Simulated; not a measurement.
# A breaking trace: 2-atom Au bridge, between Au (111) faces with pyramids, part 8 of 9

Aim: conductance and force as the electrodes are drawn apart.

The experiment to be reproduced. Chains of single gold atoms pulled in an STM with a force sensor at low temperature conduct close to 1 G0 and break at 1.5 ± 0.3 nN (Rubio-Bollinger et al., Phys. Rev. Lett. (2001), arXiv:cond-mat/0105277).

DFT PBE, plane waves, PAW; relaxation of a junction, electrodes held but for their tips (the session's first sound run).

So far, conductance of the junction (G₀): step 3 (the open system, displacement 0 Å) 0.921; step 5 (displacement 0.3 Å) 0.914; step 7 (displacement 0.6 Å) 0.881; step 13 (displacement 1.5 Å) 0.0299.

### 15. Transmission between the leads, displacement 1.9 Å

This step: DFT PBE, plane waves, PAW; transmission of a junction between electrodes.

The transmission is computed for this geometry in the same way.

Contents of input.yaml:

```yaml
crystal:
  lattice:
    - [8.8246926292, 0.0, 0.0]
    - [4.4123463146, 7.6424079975, 0.0]
    - [0.0, 0.0, 31.121968648]
  atoms:
    - { symbol: Au, position: [0.722222222, 0.722222222, -3.0e-10] }
    - { symbol: Au, position: [0.722222222, 0.055555556, -3.0e-10] }
    - { symbol: Au, position: [0.722222222, 0.388888889, -3.0e-10] }
    - { symbol: Au, position: [0.055555556, 0.722222222, -3.0e-10] }
    - { symbol: Au, position: [0.055555556, 0.055555556, -3.0e-10] }
    - { symbol: Au, position: [0.055555556, 0.388888889, -3.0e-10] }
    - { symbol: Au, position: [0.388888889, 0.722222222, -3.0e-10] }
    - { symbol: Au, position: [0.388888889, 0.055555556, -3.0e-10] }
    - { symbol: Au, position: [0.388888889, 0.388888889, -3.0e-10] }
    - { symbol: Au, position: [0.833333333, 0.833333333, 0.0771730462] }
    - { symbol: Au, position: [0.833333333, 0.166666667, 0.0771730462] }
    - { symbol: Au, position: [0.833333333, 0.5, 0.0771730462] }
    - { symbol: Au, position: [0.166666667, 0.833333333, 0.0771730462] }
    - { symbol: Au, position: [0.166666667, 0.166666667, 0.0771730462] }
    - { symbol: Au, position: [0.166666667, 0.5, 0.0771730462] }
    - { symbol: Au, position: [0.5, 0.833333333, 0.0771730462] }
    - { symbol: Au, position: [0.5, 0.166666667, 0.0771730462] }
    - { symbol: Au, position: [0.5, 0.5, 0.0771730462] }
    - { symbol: Au, position: [0.944444444, 0.944444444, 0.1543460922] }
    - { symbol: Au, position: [0.944444444, 0.277777778, 0.1543460922] }
    - { symbol: Au, position: [0.944444444, 0.611111111, 0.1543460922] }
    - { symbol: Au, position: [0.277777778, 0.944444444, 0.1543460922] }
    - { symbol: Au, position: [0.277777778, 0.277777778, 0.1543460922] }
    - { symbol: Au, position: [0.277777778, 0.611111111, 0.1543460922] }
    - { symbol: Au, position: [0.611111111, 0.944444444, 0.1543460922] }
    - { symbol: Au, position: [0.611111111, 0.277777778, 0.1543460922] }
    - { symbol: Au, position: [0.611111111, 0.611111111, 0.1543460922] }
    - { symbol: Au, position: [0.3882770164, 0.3882689436, 0.2253559701] }
    - { symbol: Au, position: [0.7234356961, 0.3882852572, 0.225358671] }
    - { symbol: Au, position: [0.3882841056, 0.723446078, 0.225357144] }
    - { symbol: Au, position: [0.4999759757, 0.5000020102, 0.293344929] }
    - { symbol: Au, position: [0.4997065431, 0.5000245237, 0.3748997262] }
    - { symbol: Au, position: [0.5002934569, 0.4999754763, 0.5479272281] }
    - { symbol: Au, position: [0.5000240243, 0.4999979898, 0.6294820253] }
    - { symbol: Au, position: [0.6117229836, 0.6117310564, 0.6974709842] }
    - { symbol: Au, position: [0.2765643039, 0.6117147428, 0.6974682833] }
    - { symbol: Au, position: [0.6117158944, 0.276553922, 0.6974698104] }
    - { symbol: Au, position: [0.388888889, 0.388888889, 0.7684808622] }
    - { symbol: Au, position: [0.388888889, 0.722222222, 0.7684808622] }
    - { symbol: Au, position: [0.388888889, 0.055555556, 0.7684808622] }
    - { symbol: Au, position: [0.722222222, 0.388888889, 0.7684808622] }
    - { symbol: Au, position: [0.722222222, 0.722222222, 0.7684808622] }
    - { symbol: Au, position: [0.722222222, 0.055555556, 0.7684808622] }
    - { symbol: Au, position: [0.055555556, 0.388888889, 0.7684808622] }
    - { symbol: Au, position: [0.055555556, 0.722222222, 0.7684808622] }
    - { symbol: Au, position: [0.055555556, 0.055555556, 0.7684808622] }
    - { symbol: Au, position: [0.5, 0.5, 0.8456539082] }
    - { symbol: Au, position: [0.5, 0.833333333, 0.8456539082] }
    - { symbol: Au, position: [0.5, 0.166666667, 0.8456539082] }
    - { symbol: Au, position: [0.833333333, 0.5, 0.8456539082] }
    - { symbol: Au, position: [0.833333333, 0.833333333, 0.8456539082] }
    - { symbol: Au, position: [0.833333333, 0.166666667, 0.8456539082] }
    - { symbol: Au, position: [0.166666667, 0.5, 0.8456539082] }
    - { symbol: Au, position: [0.166666667, 0.833333333, 0.8456539082] }
    - { symbol: Au, position: [0.166666667, 0.166666667, 0.8456539082] }
    - { symbol: Au, position: [0.611111111, 0.611111111, 0.9228269547] }
    - { symbol: Au, position: [0.611111111, 0.944444444, 0.9228269547] }
    - { symbol: Au, position: [0.611111111, 0.277777778, 0.9228269547] }
    - { symbol: Au, position: [0.944444444, 0.611111111, 0.9228269547] }
    - { symbol: Au, position: [0.944444444, 0.944444444, 0.9228269547] }
    - { symbol: Au, position: [0.944444444, 0.277777778, 0.9228269547] }
    - { symbol: Au, position: [0.277777778, 0.611111111, 0.9228269547] }
    - { symbol: Au, position: [0.277777778, 0.944444444, 0.9228269547] }
    - { symbol: Au, position: [0.277777778, 0.277777778, 0.9228269547] }
kpoints:
  mp_grid: { grid: [4, 4, 1] }
scf:
  occupations: { method: fermi_dirac, width: 0.1 }
hamiltonian:
  xc: pbe
output:
  transmission:
    leads: [[55, 0]]
    e_range: [-0.42, 0.42]
    de: 0.035
    kmesh: [4, 4]
  write_potential: true
  write_density: true
  volumetric_format: npy
```

On the command line:

```bash
dft run input.yaml --threads 16 --pin off --max-ram 61440MiB --backend cuda --events-out ev --progress --plain --runs-dir out --max-vram 78GiB
```

Numbers of over 12 decimals in the logs are rounded to 6 here.

What it wrote:

```text
Engine: dft, aarch64-unknown-linux-gnu
Pseudopotentials: kind: paw
Pseudopotential: Au, paw, valence charge 19, recommended cutoff 420 eV (normal), Au.paw
Functional definition: PBE
  parameter kappa = 0.804
  parameter beta = 0.066725
  exchange = pbe_x(kappa = kappa, mu = beta*pi^2/3)
  correlation = pbe_c(beta = beta)
[...]
Crystal: 64 atoms, lattice volume = 2098.925 Å³
Basis set: ecut = 420 eV, 40995 PW (Γ)
Bands: 730, of which v1, the nominal top of the filled ones, is band 608 counted from 1 (607 counted from 0)
Symmetry: 2 space group operations
Space group: P-1 (ITA 2), of the structure as read, at distance tolerance 1.3e-4 Å
k-points: 10 of 16
Non-local potential: Au, projectors of the file, l = 0: 3, l = 1: 2, l = 2: 2, l = 3: 1
PAW form: soft (Blöchl's): semilocal exchange-correlation on the pseudo side does not see the compensation charge
PAW one-centre angular grid: Au, 590 points (default); XC on 64 Gauss nodes
Initial density: superposition of atomic densities (neutral atoms: chi_scale 0, normalization atom), corrected by the library's trained network
Initial wavefunctions: pseudopotential atomic-orbital guess
[...]
Functional: x = pbe(κ = 0.804, μ = 0.219515), c = pbe(β = 0.066725)
SCF iter   1: F=—  HF=-841544.894441 eV  |F-HF|=—  |Δ(HF+E_count)|=         —  Δρ=4.01e-3  dr2=1.51e1  ethr=1.77e-3  ⟨swp⟩=6.0  Hψ=27696  notcnv=0  defer=552
preconditioner: auto → LDOS  [metal: Δε(μ)=0.029 eV  Ē_g=8.780 eV  σ=0.100 eV  W_gap=0.07  n_scr=576 (ndim 8)  ℏωp=21.5 eV  f_vac=0.411  D(μ)=24.80/eV (n_scr^D=98)  β→1.0]
SCF iter   2: F=—  HF=-841544.525658 eV  |F-HF|=—  |Δ(HF+E_count)|=   3.69e-1  Δρ=2.57e-3  dr2=1.89e0  ethr=1.24e-3  ⟨swp⟩=1.4  Hψ=8411  notcnv=0  defer=821
SCF iter   3: F=—  HF=-841544.429699 eV  |F-HF|=—  |Δ(HF+E_count)|=   9.60e-2  Δρ=4.73e-4  dr2=2.59e-2  ethr=1.56e-4  ⟨swp⟩=1.4  Hψ=7957  notcnv=0  defer=823
SCF iter   4: F=—  HF=-841544.436697 eV  |F-HF|=—  |Δ(HF+E_count)|=   7.00e-3  Δρ=2.40e-4  dr2=3.34e-3  ethr=2.13e-6  ⟨swp⟩=2.6  Hψ=10568  notcnv=0  defer=815
SCF iter   5: F=—  HF=-841544.447069 eV  |F-HF|=—  |Δ(HF+E_count)|=   1.04e-2  Δρ=8.55e-5  dr2=3.52e-4  ethr=2.74e-7  ⟨swp⟩=2.3  Hψ=10092  notcnv=0  defer=815
SCF iter   6: F=—  HF=-841544.425145 eV  |F-HF|=—  |Δ(HF+E_count)|=   2.19e-2  Δρ=2.74e-5  dr2=5.68e-5  ethr=2.90e-8  ⟨swp⟩=3.0  Hψ=13469  notcnv=0  defer=815
SCF iter   7: F=—  HF=-841544.446176 eV  |F-HF|=—  |Δ(HF+E_count)|=   2.10e-2  Δρ=1.02e-5  dr2=5.43e-6  ethr=4.67e-9  ⟨swp⟩=2.0  Hψ=9905  notcnv=0  defer=815
SCF iter   8: F=—  HF=-841544.446176 eV  |F-HF|=—  |Δ(HF+E_count)|=   3.16e-7  Δρ=2.90e-6  dr2=2.79e-7  ethr=4.47e-10  ⟨swp⟩=2.0  Hψ=10260  notcnv=0  defer=815
SCF iter   9: F=-841544.446176 eV  HF=-841544.446176 eV  |F-HF|=8.61e-9  |Δ(HF+E_count)|=   4.49e-8  Δρ=8.15e-7  dr2=2.37e-8  ethr=8.22e-12  ⟨swp⟩=16.4  Hψ=34773  notcnv=0
SCF 1 converged in 9 iterations: F = -841544.446176 eV  dr2 = 2.37e-8
[...]
transmission: 46 of 460 steps passed
transmission: 101 of 460 steps passed
[...]
transmission: 460 of 460 steps passed
WARN: the run was ended behind the SCF: a stop after 460 completed steps of the transmission. The result of record stands; what else was asked for is given out only as far as it was finished by then, or is formed of that. The run will not end as completed
SCF converged after 9 iterations
Free energy (F): -841544.446176 eV
Harris-Foulkes:  -841544.446176 eV  (|F-HF|=8.61e-9)
Internal energy: -841543.681402 eV  (E = F + TS)
E sigma→0 (E₀):  -841544.063789 eV
Entropy (-TS):   -0.764774 eV (-11.950 meV/atom)
Fermi energy:    7.984270 eV
--- Per-component energies (eV) ---
  E_band       = -28018.128104
  E_kinetic    = 38666.019160
  E_local      = -1922207.948508  (includes V_loc(G=0)·N_el)
  E_nonlocal   = 4765.085930
[...]
```

The job ended after 4.6 min (1 × NVIDIA GB200 with 16 threads of Arm Neoverse V2, shared host; peak memory 12 GiB).

The run was cut off at the time limit after its SCF cycle had converged; no result of it is taken.

### 16. Relaxing the junction, box 31.6 Å, displacement 2.4 Å

This step: DFT PBE, plane waves, PAW; relaxation of a junction, electrodes held but for their tips.

The electrodes are moved to a displacement of 2.4 Å, starting from the last relaxed geometry, with the added length put in thirds behind each tip atom and into one gap between the tips; the free atoms then relax.

The cell differs from the one that the last finished run ended in (c 31.122 → 31.622 Å).

Contents of input.yaml:

```yaml
crystal:
  lattice:
    - [8.8246926292, 0.0, 0.0]
    - [4.4123463146, 7.6424079975, 0.0]
    - [0.0, 0.0, 31.621968648]
  atoms:
    - { symbol: Au, position: [0.722222222, 0.722222222, 0.0] }
    - { symbol: Au, position: [0.722222222, 0.055555556, 0.0] }
    - { symbol: Au, position: [0.722222222, 0.388888889, 0.0] }
    - { symbol: Au, position: [0.055555556, 0.722222222, 0.0] }
    - { symbol: Au, position: [0.055555556, 0.055555556, 0.0] }
    - { symbol: Au, position: [0.055555556, 0.388888889, 0.0] }
    - { symbol: Au, position: [0.388888889, 0.722222222, 0.0] }
    - { symbol: Au, position: [0.388888889, 0.055555556, 0.0] }
    - { symbol: Au, position: [0.388888889, 0.388888889, 0.0] }
    - { symbol: Au, position: [0.833333333, 0.833333333, 0.075952802] }
    - { symbol: Au, position: [0.833333333, 0.166666667, 0.075952802] }
    - { symbol: Au, position: [0.833333333, 0.5, 0.075952802] }
    - { symbol: Au, position: [0.166666667, 0.833333333, 0.075952802] }
    - { symbol: Au, position: [0.166666667, 0.166666667, 0.075952802] }
    - { symbol: Au, position: [0.166666667, 0.5, 0.075952802] }
    - { symbol: Au, position: [0.5, 0.833333333, 0.075952802] }
    - { symbol: Au, position: [0.5, 0.166666667, 0.075952802] }
    - { symbol: Au, position: [0.5, 0.5, 0.075952802] }
    - { symbol: Au, position: [0.944444444, 0.944444444, 0.151905604] }
    - { symbol: Au, position: [0.944444444, 0.277777778, 0.151905604] }
    - { symbol: Au, position: [0.944444444, 0.611111111, 0.151905604] }
    - { symbol: Au, position: [0.277777778, 0.944444444, 0.151905604] }
    - { symbol: Au, position: [0.277777778, 0.277777778, 0.151905604] }
    - { symbol: Au, position: [0.277777778, 0.611111111, 0.151905604] }
    - { symbol: Au, position: [0.611111111, 0.944444444, 0.151905604] }
    - { symbol: Au, position: [0.611111111, 0.277777778, 0.151905604] }
    - { symbol: Au, position: [0.611111111, 0.611111111, 0.151905604] }
    - { symbol: Au, position: [0.388277016, 0.388268944, 0.221792688] }
    - { symbol: Au, position: [0.723435696, 0.388285257, 0.221795347] }
    - { symbol: Au, position: [0.388284106, 0.723446078, 0.221793844] }
    - { symbol: Au, position: [0.499975976, 0.50000201, 0.293977217] }
    - { symbol: Au, position: [0.499706543, 0.500024524, 0.374242487] }
    - { symbol: Au, position: [0.500293457, 0.499975476, 0.549804711] }
    - { symbol: Au, position: [0.500024024, 0.49999799, 0.630069981] }
    - { symbol: Au, position: [0.611722984, 0.611731056, 0.70225451] }
    - { symbol: Au, position: [0.276564304, 0.611714743, 0.702251852] }
    - { symbol: Au, position: [0.611715894, 0.276553922, 0.702253355] }
    - { symbol: Au, position: [0.388888889, 0.388888889, 0.772141595] }
    - { symbol: Au, position: [0.388888889, 0.722222222, 0.772141595] }
    - { symbol: Au, position: [0.388888889, 0.055555556, 0.772141595] }
    - { symbol: Au, position: [0.722222222, 0.388888889, 0.772141595] }
    - { symbol: Au, position: [0.722222222, 0.722222222, 0.772141595] }
    - { symbol: Au, position: [0.722222222, 0.055555556, 0.772141595] }
    - { symbol: Au, position: [0.055555556, 0.388888889, 0.772141595] }
    - { symbol: Au, position: [0.055555556, 0.722222222, 0.772141595] }
    - { symbol: Au, position: [0.055555556, 0.055555556, 0.772141595] }
    - { symbol: Au, position: [0.5, 0.5, 0.848094397] }
    - { symbol: Au, position: [0.5, 0.833333333, 0.848094397] }
    - { symbol: Au, position: [0.5, 0.166666667, 0.848094397] }
    - { symbol: Au, position: [0.833333333, 0.5, 0.848094397] }
    - { symbol: Au, position: [0.833333333, 0.833333333, 0.848094397] }
    - { symbol: Au, position: [0.833333333, 0.166666667, 0.848094397] }
    - { symbol: Au, position: [0.166666667, 0.5, 0.848094397] }
    - { symbol: Au, position: [0.166666667, 0.833333333, 0.848094397] }
    - { symbol: Au, position: [0.166666667, 0.166666667, 0.848094397] }
    - { symbol: Au, position: [0.611111111, 0.611111111, 0.924047199] }
    - { symbol: Au, position: [0.611111111, 0.944444444, 0.924047199] }
    - { symbol: Au, position: [0.611111111, 0.277777778, 0.924047199] }
    - { symbol: Au, position: [0.944444444, 0.611111111, 0.924047199] }
    - { symbol: Au, position: [0.944444444, 0.944444444, 0.924047199] }
    - { symbol: Au, position: [0.944444444, 0.277777778, 0.924047199] }
    - { symbol: Au, position: [0.277777778, 0.611111111, 0.924047199] }
    - { symbol: Au, position: [0.277777778, 0.944444444, 0.924047199] }
    - { symbol: Au, position: [0.277777778, 0.277777778, 0.924047199] }
kpoints:
  mp_grid: { grid: [2, 2, 1] }
scf:
  occupations: { method: fermi_dirac, width: 0.1 }
hamiltonian:
  xc: pbe
relax:
  constraints:
    - { sites: [0, 1, 2, 3, 4, 5, 6, 7, 8, 9, 10, 11, 12, 13, 14, 15, 16, 17, 18, 19, 20, 21, 22, 23, 24, 25, 26, 37, 38, 39, 40, 41, 42, 43, 44, 45, 46, 47, 48, 49, 50, 51, 52, 53, 54, 55, 56, 57, 58, 59, 60, 61, 62, 63] }
  f_tol: 0.05
  max_steps: 45
```

What it wrote:

```text
[...]
Crystal: 64 atoms, lattice volume = 2132.646 Å³
Basis set: ecut = 420 eV, 41727 PW (Γ), exchange–correlation on 120×120×432 points (8 copies of the dense FFT grid, shifted against one another)
Bands: 730, of which v1, the nominal top of the filled ones, is band 608 counted from 1 (607 counted from 0)
Symmetry: 2 space group operations
[...]
k-points: 4
[...]
- { symbol: Au, position: [0.388889, 0.388889, -4.68749963974599e-11] }
    - { symbol: Au, position: [0.833333333, 0.833333, 0.075953] }
    - { symbol: Au, position: [0.833333, 0.166667, 0.075953] }
    - { symbol: Au, position: [0.833333, 0.500000, 0.075953] }
    - { symbol: Au, position: [0.166667, 0.833333, 0.075953] }
[...]
- { symbol: Au, position: [0.944444, 0.277777778, 0.924047] }
    - { symbol: Au, position: [0.277778, 0.611111111, 0.924047] }
    - { symbol: Au, position: [0.277778, 0.944444, 0.924047] }
    - { symbol: Au, position: [0.277778, 0.277777778, 0.924047] }
[key lines of the parts left out:]
SCF converged after 5 iterations
```

Wall time 4.4 s (1 × NVIDIA GB200 with 16 threads); peak memory 1.7 GiB.

The largest force component on a free atom ends at 0.016 eV/Å, under the limit of 0.05. The apex atoms end 10.96 Å apart, and their nearest bridge atoms lie at 2.54 Å (Au–Au) and 2.54 Å (Au–Au).

### 17. The series together

Times are for 1 × NVIDIA GB200 with 16 threads of Arm Neoverse V2, shared host. The series side by side:

```csv
no.,displacement (Å),energy at zero smearing less the lowest (eV),time,memory (GiB)
1,0,0,7.1 s,1.6
2,0.3,0.2717,6.7 s,1.7
3,0.6,0.5859,4.9 s,1.6
4,0.9,0.5481,13 s,1.6
5,1.2,0.5736,4.8 s,1.7
6,1.5,0.5852,4.8 s,1.7
7,1.9,0.5925,6.2 s,1.7
8,2.4,0.5956,4.4 s,1.7
```

[end of part 8 of 9]

[Logs are printed without paths, hosts, clocks, repeated set-up lines and the standing remarks that a program may print on its own settings, such as how far it seeks lower states.]

[Hosts, paths, dates, database ids (printed as entryN), source tags and the programs' standing remarks are cut or masked in the printed files.]
